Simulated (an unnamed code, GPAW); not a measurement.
# Optical spectrum of TlZnCl3 (model structure), level by level

How far do the settings move the optical read-outs of TlZnCl3 (model structure)? The cell was made here by substitution or stacking, whether or not such a phase is known. It was built so: All Mn replaced by Zn in the Pm-3m structure of MnTlCl3. The cell is first relaxed with the unnamed code.

Method: DFT, RPBE, plane-wave PAW (GPAW data sets), scalar-relativistic, RPA, optical limit, in GPAW 26.7.0.

### Step 1. Set-up

Symmetry: Pm-3m, No. 221, cubic system. The conventional cell has a = 4.938 Å, b = 4.938 Å, c = 4.938 Å, α = 90.00°, β = 90.00°, γ = 90.00°. Nearest to Tl lie 12 Cl at 3.49 Å. Zn has 6 Cl at 2.47 Å nearest. Nearest to Cl lie 2 Zn at 2.47 Å. All Mn replaced by Zn in the Pm-3m structure of MnTlCl3. Farther neighbours and most contacts between anions are not listed.

### Step 2. Relaxation

The structure was built or cut out here, so it is relaxed before any spectrum is computed.

This step: DFT, RPBE, plane-wave PAW, default files, scalar-relativistic, relaxation (unnamed code).

File input.yaml:

```yaml
crystal:
  lattice:
    - [4.93781558, 0.0, 0.0]
    - [0.0, 4.93781558, 0.0]
    - [0.0, 0.0, 4.93781558]
  atoms:
    - { symbol: Tl, position: [0.0, 0.0, 0.0] }
    - { symbol: Zn, position: [0.5, 0.5, 0.5] }
    - { symbol: Cl, position: [0.5, 0.0, 0.5] }
    - { symbol: Cl, position: [0.5, 0.5, 0.0] }
    - { symbol: Cl, position: [0.0, 0.5, 0.5] }
kpoints:
  mp_grid: { grid: [5, 5, 5] }
scf:
  occupations: { method: fermi_dirac, width: 0.05 }
hamiltonian:
  xc: rpbe
output:
  forces: true
  stress: true
relax:
  f_tol: 0.02
  max_steps: 50
  cell: {}
```

Run with:

```sh
> dft run input.yaml --threads 1 --pin off --max-ram 4096MiB --backend cpu --events-out ev --progress --plain --runs-dir out
```

Numbers of over 12 decimals in the logs are rounded to 6 here.

The log of the run:

```text
Engine: dft, aarch64-unknown-linux-gnu
Pseudopotentials: kind: paw
Pseudopotential: Tl, paw, valence charge 13, recommended cutoff 420 eV (normal), Tl.paw
Pseudopotential: Zn, paw, valence charge 12, recommended cutoff 420 eV (normal), Zn.paw
Pseudopotential: Cl, paw, valence charge 7, recommended cutoff 420 eV (normal), Cl.paw
Functional definition: RPBE
  parameter kappa = 0.804
[...]
cell:  # Å, volume = 132.1593 Å³
    - [5.093691, 0, 0]
    - [0, 5.093691, 0]
    - [0, 0, 5.093691]
  atoms:
    - { symbol: Tl, position: [0, 0, 0] }
    - { symbol: Zn, position: [0.500000, 0.500000, 0.500000] }
    - { symbol: Cl, position: [0.500000, 0, 0.500000] }
    - { symbol: Cl, position: [0.500000, 0.500000, 0] }
    - { symbol: Cl, position: [0, 0.500000, 0.500000] }
[key lines of the parts left out:]
SCF converged after 8 iterations
Free energy (F): -18038.483641 eV
Fermi energy:    3.743730 eV
P = ⅓ Tr σ = 0.0082 GPa (0.082 kbar)
```

The job ended after 9.6 s (1 thread of Arm Neoverse V2, shared host; peak memory 0.38 GiB).

Relaxation path:

```tsv
step	energy less that of the first step (eV)	largest force component (eV/Å)	pressure (GPa)	volume (Å³)
1	0.0000	0.0000	3.38	120.39
2	-0.0929	0.0000	1.25	127.09
3	-0.1107	0.0000	0.18	131.40
4	-0.1110	0.0000	0.01	132.16
5*	-0.1139	0.0000	0.01	132.16
```

Relaxation steps marked * repeat the geometry before them on a plane-wave basis chosen anew for their cell, so energy and pressure can jump there.

Forces are held to the 48 operations that the run works with; a distortion that breaks them can't arise in this run.

```tsv
conventional cell, symmetrised	before	after	change
a (Å)	4.938	5.094	+3.2 %
b (Å)	4.938	5.094	+3.2 %
c (Å)	4.938	5.094	+3.2 %
volume (Å³/atom)	24.08	26.43	+9.8 %
```

The relaxed structure:

```
Tl Zn Cl
1.0
     5.09369    0.00000    0.00000
     0.00000    5.09369    0.00000
     0.00000    0.00000    5.09369
Tl Zn Cl
1 1 3
Cartesian
  0.0000 0.0000 0.0000
  2.5468 2.5468 2.5468
  2.5468 0.0000 2.5468
  2.5468 2.5468 0.0000
  0.0000 2.5468 2.5468
```

The relaxation ends with a pressure of 0.01 GPa.

### Step 3. Ground state

First the ground state: is it a metal or has it a gap?

This step: DFT, RPBE, plane-wave PAW (GPAW data sets), scalar-relativistic, ground state (GPAW 26.7.0).

File gs.py:

```python
from ase import Atoms
from ase.dft.bandgap import bandgap
from gpaw import GPAW, PW, FermiDirac

atoms = Atoms(['Tl', 'Zn', 'Cl', 'Cl', 'Cl'],
              cell=[[5.09369074, 0.00000000, 0.00000000],
                    [0.00000000, 5.09369074, 0.00000000],
                    [0.00000000, 0.00000000, 5.09369074]],
              scaled_positions=[[1.00000000, 0.00000000, 1.00000000],
                                [0.50000000, 0.50000000, 0.50000000],
                                [0.50000000, 1.00000000, 0.50000000],
                                [0.50000000, 0.50000000, 0.00000000],
                                [0.00000000, 0.50000000, 0.50000000]],
              pbc=[True, True, True])
atoms.calc = GPAW(mode=PW(500), xc='RPBE', kpts={'size': (5, 5, 5), 'gamma': True},
                  occupations=FermiDirac(0.05), maxiter=150, txt='gs.txt')
print('energy (eV)', atoms.get_potential_energy())
print('Fermi level (eV)', atoms.calc.get_fermi_level())
print('valence electrons', atoms.calc.get_number_of_electrons())
print('gap (eV)', bandgap(atoms.calc, output=None)[0])
print('direct gap (eV)', bandgap(atoms.calc, direct=True, output=None)[0])
atoms.calc.write('gs.gpw')
```

Run with:

```sh
> OMP_NUM_THREADS=1 python gs.py
```

The log of the run:

```text
__  _  _
 | _ |_)|_||  |
 |__||  | ||/\| - 26.7.0

Versions:
  Python: 3.12.14
  ASE:    3.29.0
  Numpy:  2.5.5
  Scipy:  1.18.1
  Libxc:  7.0.0

Input parameters:
  mode=PW(ecut=500.0),
  kpts=MonkhorstPack(size=(5, 5, 5), gamma=True),
  maxiter=150,
  occupations=Occupations(name='fermi-dirac', width=0.05, fixmagmom=False),
  xc=XC(name='RPBE')

Diagonalizing LCAO Hamiltonian
Converting LCAO to pw mode
[...]
|         28 |         9.968 |     0.000 |
|         29 |        11.761 |     0.000 |

Gap: 1.475 eV
Transition (v -> c):
  (s=0, k=9, n=22, [0.40, 0.40, 0.40]) -> (s=0, k=0, n=23, [0.00, 0.00, 0.00])
Direct/indirect transitions are different
Direct gap: 1.954 eV
Transition at: (s=0, k=0, n=22, [0.00, 0.00, 0.00])

--- standard output ---
energy (eV) -12.827451
Fermi level (eV) 2.138146
valence electrons 46.0
gap (eV) 1.474517
direct gap (eV) 1.954075
[key lines of the parts left out:]
Converged in 12 steps
Free energy:     -12.827451
dipole moment: (1.990903, -1.990881, 1.990903)  # |e|*Ang
```

Read-outs, printed or worked out from the files:

```
energy                 : -12.83 eV
Fermi energy           : 2.138 eV
gap on the k-mesh      : 1.475 eV
direct gap on the mesh : 1.954 eV
electrons              : 46
```

There is a gap, 1.47 eV on this mesh (points off the mesh can give less), so no carriers' term is needed.

### Step 4. Bands for the response

At the fixed density, many empty bands are solved on the mesh of the response, since the spectrum sums over them.

This step: DFT, RPBE, plane-wave PAW (GPAW data sets), scalar-relativistic, bands at fixed density (GPAW 26.7.0).

File nscf.py:

```python
from ase.dft.bandgap import bandgap
from gpaw import GPAW, FermiDirac

calc = GPAW('gs.gpw').fixed_density(kpts={'size': (6, 6, 6), 'gamma': True}, nbands=72, convergence={'bands': 66},
                                    occupations=FermiDirac(0.001), txt='nscf.txt')
print('gap (eV)', bandgap(calc, output=None)[0])
print('direct gap (eV)', bandgap(calc, direct=True, output=None)[0])
print('top band over the Fermi level (eV)', min(calc.get_eigenvalues(kpt=k)[65] for k in range(len(calc.get_ibz_k_points()))) - calc.get_fermi_level())
calc.write('full.gpw', mode='all')
```

Run with:

```sh
> OMP_NUM_THREADS=1 python nscf.py
```

The log of the run:

```text
Diagonalizing LCAO Hamiltonian
Converting LCAO to pw mode
convergence criteria:
- Maximum integral of absolute [eigenst]ate change: 4e-08 eV^2 / valence electron
maximum number of iterations: 150

SCF iterations
|iter     |      energy | eigst |  dens |
|iter:   1||             | +3.91 |       |
|iter:   2||             | +2.87 |       |
|iter:   3||             | +1.92 |       |
[...]
[... 35 further cycles ...]
[...]
|iter:  53||             | -7.06 |       |
|iter:  54||             | -7.23 |       |
|iter:  55||             | -7.62c|       |
SCF steps: 55
  __  _  _
 | _ |_)|_||  |
 |__||  | ||/\| - 26.7.0

Versions:
  Python: 3.12.14
  ASE:    3.29.0
  Numpy:  2.5.5
  Scipy:  1.18.1
  Libxc:  7.0.0

Input parameters:
  mode=PW(ecut=500.0),
  convergence={'bands': 66},
  gpts=array([27, 27, 27]),
  kpts=MonkhorstPack(size=(6, 6, 6), gamma=True),
  maxiter=150,
  nbands=72,
  occupations=Occupations(name='fermi-dirac', width=0.001, fixmagmom=False),
  parallel={},
  xc=XC(name='RPBE')

--- standard output ---
gap (eV) 1.400111
direct gap (eV) 1.954075
top band over the Fermi level (eV) 24.092747697968
```

Numbers from this step:

```
gap on the k-mesh : 1.400 eV
```

### Step 5. Dielectric function, RPA

Local fields let the induced charge screen the field inside the cell, which as a rule lowers ε, most along directions where the density is uneven.

This step: DFT, RPBE, plane-wave PAW (GPAW data sets), scalar-relativistic, RPA, optical limit (GPAW 26.7.0).

File df.py:

```python
from gpaw.response.df import DielectricFunction

df = DielectricFunction('full.gpw', frequencies={'type': 'nonlinear', 'domega0': 0.03, 'omega2': 8},
                        ecut=50,
                        eta=0.05,
                        nbands=66,
                        txt='df.txt')
for direction in ['x']:
    df.get_dielectric_function(xc='RPA', direction=direction, filename=f'df_{direction}.csv')
```

Run with:

```sh
> OMP_NUM_THREADS=1 python df.py
```

The log of the run:

```text
Using integrator: PointIntegrator
NonLinearFrequencyDescriptor(from 0.000 to 39.674 eV, 434 points)
Nonperiodic BCs:  [False False False]
Using integrator: PointIntegrator
NonLinearFrequencyDescriptor(from 0.000 to 39.674 eV, 434 points)
Nonperiodic BCs:  [False False False]

Calculating chi0 body with:
    Ground state adapter containing:
    Number of spins: 1
    Number of kpoints: 216
    Number of irreducible kpoints: 20
    Number of completely occupied states: 23
    Number of partially occupied states: 23

    Linear response parametrization:
    q_c: [0.0, 0.0, 0.0]
[...]
Calculating chi0 optical extensions with:
    Ground state adapter containing:
    Number of spins: 1
    Number of kpoints: 216
    Number of irreducible kpoints: 20
    Number of completely occupied states: 23
    Number of partially occupied states: 23

    Linear response parametrization:
    Number of frequency points: 434
    Planewave cutoff: 50.0
    Number of bands: 66
    Number of planewaves: 93
    Broadening (eta): 0.05
Integrating chi0 head and wings.

Symmetries of q_c:
    Direct symmetries (Uq -> q): 48
    Indirect symmetries (TUq -> q): 0
In total 48 allowed symmetries.

20 groups of equivalent kpoints. 90.740741% reduction.

Integral kind: spectral function wings
```

This step gave:

* electronic dielectric constant ε∞, mean over x, y and z (by symmetry where fewer were run): 3.856
* centre of weight of the strongest loss peak in the window: 17.49 eV

The Im ε, E ∥ x has structure finer than the step of the table below, so its rows give means over 1 eV, whole bins alone (the curve runs from 0 to 19.9 eV). Peaks (eV: height): 4.1: 2.66, 4.8: 3.49, 5.4: 7.99, 6.2: 6.60, 7.4: 3.35, 8.6: 2.25, 10.2: 5.52.

Sum at mesh points, not converged in k; values under the direct gap are tails of Lorentzian lines. Im ε, E ∥ x against photon energy; means over each step:

```tsv
photon energy (eV)	Im ε, E ∥ x
1	0.0143
2	0.241
3	1.04
4	1.07
5	3.53
6	5.47
7	3.63
8	1.48
9	1.42
10	2.81
11	1.81
12	1.63
13	1.12
14	1.19
15	1.58
16	1.43
17	0.600
18	0.541
19	0.488
```

### Step 6. Local-field cutoff, 20 eV

The size of the dielectric matrix is changed.

df.py, as its differences from that of step 5:

```diff
@@ -3,3 +3,3 @@
 df = DielectricFunction('full.gpw', frequencies={'type': 'nonlinear', 'domega0': 0.03, 'omega2': 8},
-                        ecut=50,
+                        ecut=20,
                         eta=0.05,
```

Run with:

```sh
> OMP_NUM_THREADS=1 python df.py
```

The log of the run:

```text
Using integrator: PointIntegrator
NonLinearFrequencyDescriptor(from 0.000 to 39.674 eV, 434 points)
Nonperiodic BCs:  [False False False]
Using integrator: PointIntegrator
NonLinearFrequencyDescriptor(from 0.000 to 39.674 eV, 434 points)
Nonperiodic BCs:  [False False False]

Calculating chi0 body with:
    Ground state adapter containing:
    Number of spins: 1
    Number of kpoints: 216
    Number of irreducible kpoints: 20
    Number of completely occupied states: 23
    Number of partially occupied states: 23

    Linear response parametrization:
    q_c: [0.0, 0.0, 0.0]
[...]
Calculating chi0 optical extensions with:
    Ground state adapter containing:
    Number of spins: 1
    Number of kpoints: 216
    Number of irreducible kpoints: 20
    Number of completely occupied states: 23
    Number of partially occupied states: 23

    Linear response parametrization:
    Number of frequency points: 434
    Planewave cutoff: 20.0
    Number of bands: 66
    Number of planewaves: 27
    Broadening (eta): 0.05
Integrating chi0 head and wings.

Symmetries of q_c:
    Direct symmetries (Uq -> q): 48
    Indirect symmetries (TUq -> q): 0
In total 48 allowed symmetries.

20 groups of equivalent kpoints. 90.740741% reduction.

Integral kind: spectral function wings
```

Read-outs, printed or worked out from the files:

```
electronic dielectric constant ε∞, mean over x, y and z (by symmetry where fewer were run) : 3.946
```

The local-field cutoff is low, so local fields may not be converged.

The Im ε has structure finer than the step of the table below, so its rows give means over 0.5 eV, whole bins alone (the curve runs from 0 to 19.9 eV). Peaks (eV: height): base run 4.11: 2.66, 4.84: 3.49, 5.42: 7.99, 6.18: 6.60, 7.44: 3.35, 8.64: 2.25, 10.24: 5.52; local-field cutoff, 20 eV 4.11: 2.69, 4.84: 3.45, 5.37: 8.32, 6.12: 7.03, 7.44: 3.27, 8.64: 2.43, 10.24: 6.50.

The runs together. Table of Im ε by photon energy; means over each step:

```tsv
photon energy (eV)	base run	local-field cutoff, 20 eV
0.5	0.00541	0.00546
1.0	0.0130	0.0131
1.5	0.0376	0.0378
2.0	0.338	0.337
2.5	0.642	0.645
3.0	1.30	1.29
3.5	0.433	0.426
4.0	1.42	1.42
4.5	1.36	1.36
5.0	2.93	2.99
5.5	6.05	6.20
6.0	5.43	5.70
6.5	5.42	5.28
7.0	3.39	3.09
7.5	2.19	2.14
8.0	1.36	1.41
8.5	1.58	1.71
9.0	1.33	1.45
9.5	1.34	1.57
10.0	2.91	4.08
10.5	2.93	3.00
11.0	1.87	2.09
11.5	1.66	1.80
12.0	1.65	1.77
12.5	1.29	1.41
13.0	1.07	1.24
13.5	1.16	1.29
14.0	1.20	1.41
14.5	1.21	1.45
15.0	1.50	1.74
15.5	2.04	2.07
16.0	1.47	1.26
16.5	0.703	0.675
17.0	0.588	0.610
17.5	0.591	0.615
18.0	0.540	0.551
18.5	0.512	0.543
19.0	0.468	0.525
19.5	0.485	0.565
```

ε∞ goes from 3.86 to 3.95.

### Step 7. Fewer bands

Transitions reach only as high as the empty bands summed, and the bands left out also lower the static response.

File df.py:

```python
from gpaw.response.df import DielectricFunction

df = DielectricFunction('full.gpw', frequencies={'type': 'nonlinear', 'domega0': 0.03, 'omega2': 8},
                        ecut=50,
                        eta=0.05,
                        nbands=37,
                        txt='df.txt')
for direction in ['x']:
    df.get_dielectric_function(xc='RPA', direction=direction, filename=f'df_{direction}.csv')
```

Run with:

```sh
> OMP_NUM_THREADS=1 python df.py
```

The log of the run:

```text
Using integrator: PointIntegrator
NonLinearFrequencyDescriptor(from 0.000 to 27.118 eV, 377 points)
Nonperiodic BCs:  [False False False]
Using integrator: PointIntegrator
NonLinearFrequencyDescriptor(from 0.000 to 27.118 eV, 377 points)
Nonperiodic BCs:  [False False False]

Calculating chi0 body with:
    Ground state adapter containing:
    Number of spins: 1
    Number of kpoints: 216
    Number of irreducible kpoints: 20
    Number of completely occupied states: 23
    Number of partially occupied states: 23

    Linear response parametrization:
    q_c: [0.0, 0.0, 0.0]
[...]
Calculating chi0 optical extensions with:
    Ground state adapter containing:
    Number of spins: 1
    Number of kpoints: 216
    Number of irreducible kpoints: 20
    Number of completely occupied states: 23
    Number of partially occupied states: 23

    Linear response parametrization:
    Number of frequency points: 377
    Planewave cutoff: 50.0
    Number of bands: 37
    Number of planewaves: 93
    Broadening (eta): 0.05
Integrating chi0 head and wings.

Symmetries of q_c:
    Direct symmetries (Uq -> q): 48
    Indirect symmetries (TUq -> q): 0
In total 48 allowed symmetries.

20 groups of equivalent kpoints. 90.740741% reduction.

Integral kind: spectral function wings
```

Numbers from this step:

```
electronic dielectric constant ε∞, mean over x, y and z (by symmetry where fewer were run) : 3.761
```

The runs together. The Im ε by photon energy; read off at these points:

```tsv
photon energy (eV)	base run	fewer bands
0.00	0	0
0.50	0.00533	0.00527
1.00	0.0127	0.0125
1.50	0.0315	0.0310
2.00	0.662	0.651
2.50	0.655	0.633
3.00	1.20	1.17
3.50	0.208	0.205
4.00	1.14	1.10
4.50	1.26	1.24
5.00	2.47	2.44
5.42	7.87	7.80
5.50	5.68	5.63
5.61	5.98	5.93
6.00	4.92	4.82
6.18	6.56	6.48
6.50	5.56	5.58
7.00	3.29	3.52
7.50	2.77	2.87
8.00	1.97	-
8.50	1.53	-
9.00	1.40	-
9.50	1.23	-
10.00	2.24	-
10.24	5.49	-
10.50	2.32	-
11.00	1.73	-
11.50	1.62	-
12.00	1.61	-
12.50	1.37	-
13.00	0.935	-
13.50	1.23	-
14.00	1.22	-
14.50	1.13	-
15.00	1.52	-
15.50	2.16	-
16.00	1.48	-
16.50	0.675	-
17.00	0.552	-
17.50	0.588	-
18.00	0.526	-
18.50	0.496	-
19.00	0.477	-
19.50	0.502	-
```

ε∞ goes from 3.86 to 3.76.

### Step 8. Another setting tried

In this try the input is made faulty on purpose, to show what that does.

df.py, as its differences from that of step 7:

```diff
@@ -5,5 +5,5 @@
                         eta=0.05,
-                        nbands=37,
+                        nbands=66,
                         txt='df.txt')
-for direction in ['x']:
+for direction in ['w']:
     df.get_dielectric_function(xc='RPA', direction=direction, filename=f'df_{direction}.csv')
```

Run with:

```sh
> OMP_NUM_THREADS=1 python df.py
```

The log of the run:

```text
Using integrator: PointIntegrator
NonLinearFrequencyDescriptor(from 0.000 to 39.674 eV, 434 points)
Nonperiodic BCs:  [False False False]
Using integrator: PointIntegrator
NonLinearFrequencyDescriptor(from 0.000 to 39.674 eV, 434 points)
Nonperiodic BCs:  [False False False]

Calculating chi0 body with:
    Ground state adapter containing:
    Number of spins: 1
    Number of kpoints: 216
    Number of irreducible kpoints: 20
    Number of completely occupied states: 23
    Number of partially occupied states: 23

    Linear response parametrization:
    q_c: [0.0, 0.0, 0.0]
    Number of frequency points: 434
    Planewave cutoff: 50.0
    Number of bands: 66
    Number of planewaves: 93
    Broadening (eta): 0.05

Integrating chi0 body.

Symmetries of q_c:
    Direct symmetries (Uq -> q): 48
    Indirect symmetries (TUq -> q): 0
In total 48 allowed symmetries.

20 groups of equivalent kpoints. 90.740741% reduction.

Integral kind: spectral function

Calculating chi0 optical extensions with:
    Ground state adapter containing:
    Number of spins: 1
    Number of kpoints: 216
    Number of irreducible kpoints: 20
    Number of completely occupied states: 23
    Number of partially occupied states: 23

    Linear response parametrization:
    Number of frequency points: 434
    Planewave cutoff: 50.0
    Number of bands: 66
    Number of planewaves: 93
    Broadening (eta): 0.05
Integrating chi0 head and wings.

Symmetries of q_c:
    Direct symmetries (Uq -> q): 48
    Indirect symmetries (TUq -> q): 0
In total 48 allowed symmetries.

20 groups of equivalent kpoints. 90.740741% reduction.

Integral kind: spectral function wings

--- standard output ---
[traceback left out]
KeyError: 'w'
```

The run ended with an error.

The fault put into the input: a direction that is no axis.

The base run's input doesn't have this fault.

(Continued in part 2 of 2.)

[Machine, clock and banner lines and Python warnings are left out of the logs.]

[Logs are printed without paths, hosts, clocks, repeated set-up lines and the standing remarks that a program may print on its own settings, such as how far it seeks lower states.]

[Hosts, paths, dates, database ids (printed as entryN), source tags and the programs' standing remarks are cut or masked in the printed files.]
